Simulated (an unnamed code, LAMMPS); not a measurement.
## Aqueous N(CH3)4+ and TFSI-, 0.9 mol of salt per kg of water at 300 K (212 atoms): cheaper and dearer calculations compared

One fixed geometry of aqueous N(CH3)4+ and TFSI-, 0.9 mol of salt per kg of water at 300 K (212 atoms) is solved on a ladder of settings. A setting counts as converged where the r.m.s. difference of forces stays under 1 % of the r.m.s. force.

Main program and level: unnamed code; Kohn-Sham DFT, PBE+D4, PAW (set soft_2), plane waves.

## Step 1: Starting point

The cell holds 212 atoms: 6 C, 2 N, 132 H, 2 S, 64 O and 6 F. Cell: a = 12.971 Å, b = 12.971 Å, c = 12.971 Å, α = 90.0°, β = 90.0°, γ = 90.0°. 60 H2O, 1 N(CH3)4+, 1 TFSI- placed at random, at 1.09 g/cm³; overlaps pushed apart, then 10 ps at 420 K with MMFF94 bonds, angles, torsions, charges and radii (Halgren, J. Comput. Chem. 17, 490 (1996)) in harmonic and 12-6 forms; SPC/E water (Berendsen, Grigera and Straatsma, J. Phys. Chem. 91, 6269 (1987)). Snapshot after 20 ps at 300 K and fixed volume.

Before any run, some limits are plain. The network of contacts between molecules at the start is that of the classical potential that made the cell, and needn't be the one that DFT or experiment would give. The density was typed from a rule of thumb and may lie off the real one at this temperature. The Brillouin zone is sampled at Γ only, in a cell whose shortest periodic width is 13 Å.

## Step 2: The classical run that made the cell

A classical potential supplies the starting structure, since it reaches far longer times than DFT.

This step: classical MD, MMFF94 bonds, angles, torsions, charges and radii (Halgren, J. Comput. Chem. 17, 490 (1996)) in harmonic and 12-6 forms; SPC/E water (Berendsen, Grigera and Straatsma, J. Phys. Chem. 91, 6269 (1987)) (LAMMPS 22 Jul 2025 - Update 4).

The input, in.lmp:

```
# aqueous N(CH3)4+ and TFSI-, 0.9 mol of salt per kg of water
units real
atom_style full
boundary p p p
bond_style harmonic
angle_style harmonic
dihedral_style opls
improper_style harmonic
special_bonds lj 0 0 0.5 coul 0 0 0.75
read_data data.lmp
neigh_modify delay 0 every 1 check yes one 4000
comm_modify cutoff 12.0
timestep 0.5
thermo_style custom step time temp pe press density
thermo_modify norm yes
# push overlapping molecules apart
pair_style soft 2.6
pair_coeff * * 0.0
variable a equal ramp(1,60)
fix ad all adapt 1 pair soft a * * v_a
velocity all create 420 228547 mom yes dist gaussian
fix lim all nve/limit 0.03
fix lan all langevin 420 420 50 228548 zero yes
thermo 1000
run 3000 post no
unfix ad
pair_style lj/cut/coul/long 9.0
pair_modify mix arithmetic tail yes
pair_coeff 1 1 0.0678 3.3680   # C
pair_coeff 2 2 0.0721 3.3270   # N
pair_coeff 3 3 0.0216 2.5400   # H
pair_coeff 4 4 0.0721 3.5530   # N
pair_coeff 5 5 0.2681 3.4180   # S
pair_coeff 6 6 0.0763 3.0960   # O
# [... 22 lines left out ...]
compute msd all msd com yes
thermo 5000
fix md all nvt temp 300 300 100
run 20000 post no
print "== T300: mean square displacement over the hold $(c_msd[4]:%.2f) A^2"
unfix md
uncompute msd
write_dump all custom T300.dump id type xs ys zs modify sort id
```

The run is started by

```
$ lmp -in in.lmp -log none -nocite
```

Numbers of over 12 decimals in the logs are rounded to 6 here.

Output:

```text
LAMMPS (22 Jul 2025 - Update 4)
Reading data file ...
  orthogonal box = (0 0 0) to (12.97113 12.97113 12.97113)
  212 atoms
  orthogonal box = (0 0 0) to (12.97113 12.97113 12.97113)
  150 bonds
  115 angles
  60 dihedrals
   Step          Time           Temp          PotEng         Press         Density
         0   0              420            0.279922       4027.1541      1.0920002
      1000   500            401.29325      0.80943505     14403.281      1.0920002
      2000   1000           379.40098      0.97079479     42482.036      1.0920002
      3000   1500           390.03163      0.88141029     43731.507      1.0920002
Loop on 1 MPI rank(s) for 3000 steps with 212 atoms
PPPM initialization ...
  G vector (1/distance) = 0.29977237
  grid = 8 8 8
  estimated relative force accuracy = 6.9518239e-05
   Step          Time           Temp          PotEng         Press         Density
      3000   1500           390.03163      1.1500683      36211.453      1.0920002
      3100   1550           390.03163     -3.0332979     -3020.4551      1.0920002
      3200   1600           390.03163     -3.3323112     -340.62287      1.0920002
      3300   1650           390.03163     -3.465592       326.82068      1.0920002
Loop on 1 MPI rank(s) for 300 steps with 212 atoms
Minimization stats:
  Stopping criterion = max iterations
  Energy initial, next-to-last, final =
      1.15006831450485  -3.46514089273005  -3.46559204022394
  Force two-norm initial, final = 749.94294 13.624809
  Iterations, force evaluations = 300 597
   Step          Time           Temp          PotEng         Press         Density
         0   0              420           -3.465592       721.62259      1.0920002
      1000   500            407.20869     -2.1477523      2784.1016      1.0920002
      2000   1000           427.54658     -2.0671426     -2363.8255      1.0920002
Loop on 1 MPI rank(s) for 2000 steps with 212 atoms
   Step          Time           Temp          PotEng         Press         Density
      2000   1000           597.43264     -2.5405533      9011.1338      1.0920002
[... 5 lines left out ...]
Loop on 1 MPI rank(s) for 10000 steps with 212 atoms
   Step          Time           Temp          PotEng         Press         Density
[... 4 lines left out ...]
Loop on 1 MPI rank(s) for 5000 steps with 212 atoms
   Step          Time           Temp          PotEng         Press         Density
[... 2 lines left out ...]
     25000   24000          324.20566     -2.6821218     -2204.4474      1.0920002
     30000   29000          287.28669     -2.8399194      1183.5988      1.0920002
     35000   34000          303.80772     -2.7213732     -137.66724      1.0920002
     37000   36000          309.15628     -2.69371        2255.8857      1.0920002
Loop on 1 MPI rank(s) for 20000 steps with 212 atoms
== T300: mean square displacement over the hold 22.85 A^2
```

The input also reads data.lmp (atoms, bonds and types; not printed here).

## Step 3: Plane-wave single point

The first run fixes the reference, at a cutoff of 420 eV.

The input, input.yaml:

```yaml
crystal:
  lattice:
    - [12.97113, 0.0, 0.0]
    - [0.0, 12.97113, 0.0]
    - [0.0, 0.0, 12.97113]
  atoms:
    - { symbol: C, position: [0.58082, 0.4798, 0.77183] }
    - { symbol: "N", position: [0.658, 0.45398, 0.85233] }
    - { symbol: C, position: [0.70607, 0.34373, 0.82579] }
    - { symbol: C, position: [0.74521, 0.52895, 0.86013] }
    - { symbol: C, position: [0.6041, 0.44623, 0.94969] }
    - { symbol: H, position: [0.50738, 0.43456, 0.78602] }
    - { symbol: H, position: [0.56712, 0.56078, 0.77242] }
    - { symbol: H, position: [0.62213, 0.46917, 0.69891] }
    - { symbol: H, position: [0.63804, 0.29378, 0.80805] }
    - { symbol: H, position: [0.76069, 0.35392, 0.76334] }
    - { symbol: H, position: [0.74636, 0.31371, 0.89008] }
    - { symbol: H, position: [0.79402, 0.49582, 0.9192] }
    - { symbol: H, position: [0.78534, 0.53352, 0.79192] }
    - { symbol: H, position: [0.7097, 0.6063, 0.87442] }
    - { symbol: H, position: [0.66055, 0.41435, 0.00498] }
    - { symbol: H, position: [0.53606, 0.39752, 0.94287] }
    - { symbol: H, position: [0.57962, 0.52363, 0.96985] }
    - { symbol: "N", position: [0.22068, 0.61751, 0.03154] }
    - { symbol: S, position: [0.33061, 0.59193, 0.99155] }
    - { symbol: O, position: [0.41876, 0.64213, 0.04028] }
    - { symbol: O, position: [0.35183, 0.48353, 0.97829] }
    - { symbol: C, position: [0.32115, 0.64437, 0.86306] }
    - { symbol: F, position: [0.33413, 0.56826, 0.79091] }
    - { symbol: F, position: [0.22493, 0.68136, 0.84756] }
    - { symbol: F, position: [0.38648, 0.72299, 0.83694] }
    - { symbol: S, position: [0.20959, 0.73366, 0.06469] }
    - { symbol: O, position: [0.25148, 0.815, 0.99864] }
    - { symbol: O, position: [0.10451, 0.75535, 0.08961] }
    - { symbol: C, position: [0.28288, 0.73799, 0.18833] }
    - { symbol: F, position: [0.32703, 0.6475, 0.21654] }
    - { symbol: F, position: [0.2312, 0.77136, 0.26873] }
    - { symbol: F, position: [0.36106, 0.80497, 0.17579] }
    [... 174 atom lines left out ...]
    - { symbol: O, position: [0.27002, 0.02828, 0.03992] }
    - { symbol: H, position: [0.30356, 0.0586, 0.97747] }
    - { symbol: H, position: [0.27338, 0.95135, 0.03609] }
    - { symbol: O, position: [0.45064, 0.91442, 0.67154] }
    - { symbol: H, position: [0.5098, 0.86518, 0.66715] }
    - { symbol: H, position: [0.42385, 0.92877, 0.60068] }
kpoints:
  mp_grid: { grid: [1, 1, 1] }
hamiltonian:
  xc: pbe
  dispersion: d4
scf:
  occupations: { method: fermi_dirac, width: 0.025 }
output:
  forces: true
  stress: true
  populations: true
  dos:
    method: { smearing: { sigma: 0.1 } }
    de: 0.1
    projected: { site_lists: { C: [C], F: [F], H: [H], "N": ["N"], O: [O] } }
  eigenvalues: true
  write_density: true
  write_potential: true
  volumetric_format: npy
```

The run is started by

```
$ dft run input.yaml --threads 4 --pin off --max-ram 8192MiB --backend cpu --events-out ev --progress --plain --runs-dir out
```

Output:

```text
Engine: dft, x86_64-unknown-linux-gnu
Pseudopotentials: kind: paw
Pseudopotential: C, paw, valence charge 4, recommended cutoff 420 eV (normal), C.paw
Pseudopotential: N, paw, valence charge 5, recommended cutoff 420 eV (normal), N.paw
Pseudopotential: H, paw, valence charge 1, recommended cutoff 420 eV (normal), H.paw
Pseudopotential: S, paw, valence charge 6, recommended cutoff 420 eV (normal), S.paw
Pseudopotential: O, paw, valence charge 6, recommended cutoff 420 eV (normal), O.paw
Pseudopotential: F, paw, valence charge 7, recommended cutoff 420 eV (normal), F.paw
[... 5 lines on functional and potentials left out ...]
Crystal: 212 atoms, lattice volume = 2182.395 Å³
Basis set: ecut = 420 eV, 42691 PW (Γ), exchange–correlation on 180×180×180 points (8 copies of the dense FFT grid, shifted against one another)
Bands: 514, of which v1, the nominal top of the filled ones, is band 302 counted from 1 (301 counted from 0)
Symmetry: 1 space group operations
Space group: P1 (ITA 1), of the structure as read, at distance tolerance 1.3e-4 Å
k-points: 1
[... 13 lines on functional and potentials left out ...]
Initial density: superposition of atomic densities (neutral atoms: chi_scale 0, normalization atom), corrected by the library's trained network
Initial wavefunctions: pseudopotential atomic-orbital guess
Functional: x = pbe(κ = 0.804, μ = 0.219515), c = pbe(β = 0.066725)
SCF iter   1: F=—  HF=-47361.322660 eV  |F-HF|=—  |Δ(HF+E_count)|=         —  Δρ=3.90e-3  dr2=5.89e-1  ethr=1.77e-3  ⟨swp⟩=7.0  Hψ=2536  notcnv=0  defer=69
preconditioner: auto → Resta (q_TF=auto, 2.202 Å⁻¹)  ε∞=2.2  [insulator: Δε(μ)=4.127 eV  Ē_g=17.332 eV  σ=0.025 eV  W_gap=1.00  n_scr=388 (ndim 8)  ℏωp=19.3 eV  f_vac=0.278  D(μ)=0.00/eV (n_scr^D=0)  ε∞_Penn≈2.2]
SCF iter   2: F=—  HF=-47361.115415 eV  |F-HF|=—  |Δ(HF+E_count)|=   2.07e-1  Δρ=2.01e-3  dr2=1.30e-1  ethr=9.76e-5  ⟨swp⟩=3.0  Hψ=751  notcnv=0  defer=206
SCF iter   3: F=—  HF=-47361.062243 eV  |F-HF|=—  |Δ(HF+E_count)|=   5.32e-2  Δρ=9.92e-4  dr2=3.77e-2  ethr=2.16e-5  ⟨swp⟩=2.0  Hψ=616  notcnv=0  defer=206
SCF iter   4: F=—  HF=-47361.048853 eV  |F-HF|=—  |Δ(HF+E_count)|=   1.34e-2  Δρ=3.21e-4  dr2=3.36e-3  ethr=6.24e-6  ⟨swp⟩=2.0  Hψ=889  notcnv=0  defer=208
SCF iter   5: F=—  HF=-47361.048166 eV  |F-HF|=—  |Δ(HF+E_count)|=   6.87e-4  Δρ=1.96e-4  dr2=7.75e-4  ethr=5.57e-7  ⟨swp⟩=2.0  Hψ=602  notcnv=0  defer=208
SCF iter   6: F=—  HF=-47361.048056 eV  |F-HF|=—  |Δ(HF+E_count)|=   1.10e-4  Δρ=9.55e-5  dr2=1.76e-4  ethr=1.28e-7  ⟨swp⟩=3.0  Hψ=603  notcnv=0  defer=208
SCF iter   7: F=—  HF=-47361.048038 eV  |F-HF|=—  |Δ(HF+E_count)|=   1.83e-5  Δρ=2.48e-5  dr2=1.18e-5  ethr=2.91e-8  ⟨swp⟩=2.0  Hψ=544  notcnv=0  defer=208
SCF iter   8: F=—  HF=-47361.048802 eV  |F-HF|=—  |Δ(HF+E_count)|=   7.65e-4  Δρ=1.09e-5  dr2=2.65e-6  ethr=1.95e-9  ⟨swp⟩=3.0  Hψ=613  notcnv=0  defer=208
SCF iter   9: F=—  HF=-47361.048802 eV  |F-HF|=—  |Δ(HF+E_count)|=   2.59e-7  Δρ=3.12e-6  dr2=2.14e-7  ethr=4.38e-10  ⟨swp⟩=2.0  Hψ=605  notcnv=0  defer=208
SCF iter  10: F=-47361.048802 eV  HF=-47361.048803 eV  |F-HF|=5.34e-8  |Δ(HF+E_count)|=   3.49e-8  Δρ=1.92e-6  dr2=7.41e-8  ethr=1.66e-11  ⟨swp⟩=20.0  Hψ=4784  notcnv=0
SCF 1 converged in 10 iterations: F = -47361.048802 eV  dr2 = 7.41e-8
  greatest PAW one-centre occupation: 0.935 electrons in one spin orbital (limit 2), on the F atom at site 23 (counted from 0), in its partial waves of l = 0
WARN: The input density's exchange-correlation potential varies sharply where the density is thin. Do not read a vacuum level from v_tot or v_xc, or from such a field of the output density. On a cell that repeats whose density bears no net charge and no dipole along the vacuum's axis use v_es (v_loc + v_h of the components); [...]
SCF converged after 10 iterations
Free energy (F): -47361.048802 eV
Harris-Foulkes:  -47361.048803 eV  (|F-HF|=5.34e-8)
Internal energy: -47361.048802 eV  (E = F + TS)
E sigma→0 (E₀):  -47361.048802 eV
Fermi energy:    0.382260 eV
--- Per-component energies (eV) ---
  E_band       = -5813.964174
  E_kinetic    = 15261.645012
  E_local      = -54549.151598  (includes V_loc(G=0)·N_el)
  E_nonlocal   = 4045.285453
  E_hartree    = 20546.425447
  E_xc         = -6925.548067
  E_vxc        = -8767.978596  (∫ρ·V_xc dr)
  E_paw        = -13474.387099  (= ΣΔE_a)
  E_vpaw       = -2896.619462  (= ΣTr[D̂ρ^β])
  E_aug_tail   = 0.016721  (compensation charges beyond the density's cutoff)
  E_ewald      = -12258.017301
  E_disp       = -7.317371  (pairwise vdW)
  E_smearing   = -0.000000  (= −TS)
  E_closure    = -0.000000  (closes the sum)
  Σ components = -47361.048802   (vs F -47361.048802, Δ=0.00e0)
--- Forces (eV/Å), atoms counted from 1 ---
  atom   1  C      0.18093328    -0.63636322    -0.59632062
  atom   2  N      0.74126628    -2.06873569    -1.14252926
  atom   3  C     -1.90115835     1.08836512    -0.49350337
  atom   4  C     -2.06638459     0.41087585     1.72971502
  atom   5  C      0.45017509    -0.15279087     1.29532098
  atom   6  H      1.16935305     0.47427975    -0.62896627
  atom   7  H     -0.44539861     1.11134613     0.48798001
  atom   8  H     -0.63913684    -0.47584883    -0.22000540
  atom   9  H      0.78062543     0.39147763    -0.09372809
  atom  10  H     -0.15310655     0.00846889    -0.49479863
  atom  11  H      0.47496395    -0.16902286     1.23487815
  atom  12  H      0.34093598     0.47261175     0.48185655
  atom  13  H      1.21361202     0.00438190    -2.32048144
  atom  14  H      0.64527497    -0.65179127     0.32359678
[...]
atom 211  H     -0.15663368     0.54025784    -0.28283178
  atom 212  H      0.18182963    -0.35353288     0.18474821
  max |Σ_I F_I| component: 2.17e-4 eV/Å
--- Stress (GPa, compression-positive) ---
       -1.647813      -0.083723      -0.029534
       -0.083724      -1.714095       0.055485
       -0.029535       0.055485      -1.514245
  P = ⅓ Tr σ = -1.6254 GPa (-16.254 kbar)
--- Band table (eV) ---
  k-point 0: bands = ["-29.6400", "-29.0646", "-27.2526", "-26.9285", [... 498 levels ...], "11.1429", "11.1588", "11.1916", "11.2262", "11.2351", "11.2470", "11.2898", "11.3124", "11.3362", "11.3716", "11.4006", "11.4245"]
--- Löwdin populations: 212 sites ---
  site symbol       q [e]
     0      C      4.3464
     1      N      4.8491
     2      C      4.3474
[...]
211      H      0.6175
  spilling = 0.012015 (of n_electrons = 604.000000)
```

Wall time 17 s (4 threads of AMD EPYC 9R45, shared host); peak memory 3.3 GiB.

In the SCF lines HF is the Harris–Foulkes energy and dr2 the Hartree energy of the density residual, in eV; the loop may stop once dr2 is under the threshold and the program's other checks hold. Hψ counts applications of the Hamiltonian.

The program notes that the exchange-correlation potential is rough where the density is thin.

The run gave:

```yaml
free_energy: -47361.0488 eV
free_energy_per_atom: -223.4012 eV/atom
scf_cycles: 10
pressure: -1.625 GPa
r_m_s_force_component: 0.6196 eV/Å
longest_force: 3.938 eV/Å
fermi_energy: 0.3823 eV
spacing_of_highest_filled_and_lowest_empty_level: 3.811 eV
spilling_of_the_projection: 0.01201
```

The r.m.s. force component of 0.62 eV/Å and the pressure of -1.6 GPa set the scale for the differences below.

## Step 4: Functional BLYP+D4

BLYP pairs Becke exchange with LYP correlation, a common choice for molecules and liquids; it tends to underbind solids. Besides, the parameters of the dispersion term change with the functional.

This step: Kohn-Sham DFT, BLYP+D4, PAW (set soft_2), plane waves (unnamed code).

input.yaml: that of step 3 with these lines changed.

```diff
@@ -10,3 +10,3 @@
 hamiltonian:
-  xc: pbe
+  xc: blyp
   dispersion: d4
@@ -23,4 +23 @@
   eigenvalues: true
-  write_density: true
-  write_potential: true
-  volumetric_format: npy
```

Output:

```text
[...]
Crystal: 212 atoms, lattice volume = 2182.395 Å³
Basis set: ecut = 420 eV, 42691 PW (Γ), exchange–correlation on 180×180×180 points (8 copies of the dense FFT grid, shifted against one another)
Bands: 514, of which v1, the nominal top of the filled ones, is band 302 counted from 1 (301 counted from 0)
Symmetry: 1 space group operations
[...]
k-points: 1
[...]
SCF iter   1: F=—  HF=-49790.959601 eV  |F-HF|=—  |Δ(HF+E_count)|=         —  Δρ=2.67e-1  dr2=1.18e3  ethr=1.77e-3  ⟨swp⟩=23.0  Hψ=6635  notcnv=0  defer=194
[...]
SCF iter  25: F=—  HF=-47512.485247 eV  |F-HF|=—  |Δ(HF+E_count)|=   1.13e-5  Δρ=9.45e-6  dr2=8.82e-7  ethr=1.16e-9  ⟨swp⟩=11.0  Hψ=1245  notcnv=0  defer=208
SCF iter  26: F=-47512.485248 eV  HF=-47512.485248 eV  |F-HF|=1.63e-7  |Δ(HF+E_count)|=   1.12e-6  Δρ=3.13e-6  dr2=9.34e-8  ethr=1.66e-11  ⟨swp⟩=25.0  Hψ=7015  notcnv=0
SCF 1 converged in 26 iterations: F = -47512.485248 eV  dr2 = 9.34e-8
[...]
SCF converged after 26 iterations
Free energy (F): -47512.485248 eV
[...]
Internal energy: -47512.485248 eV  (E = F + TS)
E sigma→0 (E₀):  -47512.485248 eV
Fermi energy:    0.532060 eV
[...]
Σ components = -47512.485248   (vs F -47512.485248, Δ=0.00e0)
--- Forces (eV/Å), atoms counted from 1 ---
  atom   1  C     -0.02029560    -0.45770753    -0.91595810
  atom   2  N      0.69375032    -2.05296382    -1.12113830
  atom   3  C     -1.67657549     0.67007242    -0.55705598
  atom   4  C     -1.70878753     0.66778806     1.67845307
[...]
atom 212  H      0.18630645    -0.37070739     0.23840271
  max |Σ_I F_I| component: 1.64e-4 eV/Å
--- Stress (GPa, compression-positive) ---
       -1.452301      -0.092270      -0.034283
       -0.092270      -1.510513       0.070528
       -0.034282       0.070528      -1.349617
  P = ⅓ Tr σ = -1.4375 GPa (-14.375 kbar)
--- Band table (eV) ---
[...]
--- Löwdin populations: 212 sites ---
  site symbol       q [e]
     0      C      4.3222
     1      N      4.8584
     2      C      4.3233
[...]
211      H      0.6190
  spilling = 0.012000 (of n_electrons = 604.000000)
```

Run time: 77 s. Hardware: 4 threads; peak memory 3.3 GiB; 4.9 min of CPU time.

Forces differ from the reference by 68 meV/Å r.m.s., 11 % of their size; the pressure by +0.19 GPa and the gap by +0.019 eV. It took 77 s and 26 cycles; the reference's time can't be set against it, since the two runs asked for unlike analyses.

(Part 1 of 3 ends here.)

[Logs are printed without paths, hosts, clocks, repeated set-up lines and the standing remarks that a program may print on its own settings, such as how far it seeks lower states.]

[Hosts, paths, dates, database ids (printed as entryN), source tags and the programs' standing remarks are cut or masked in the printed files.]

[The MMFF94 radii named for the starting cell were scaled by 0.96; in molecules described by MMFF94, hydrogen bound to N, O or S took a small fixed 12-6 site in their place.]
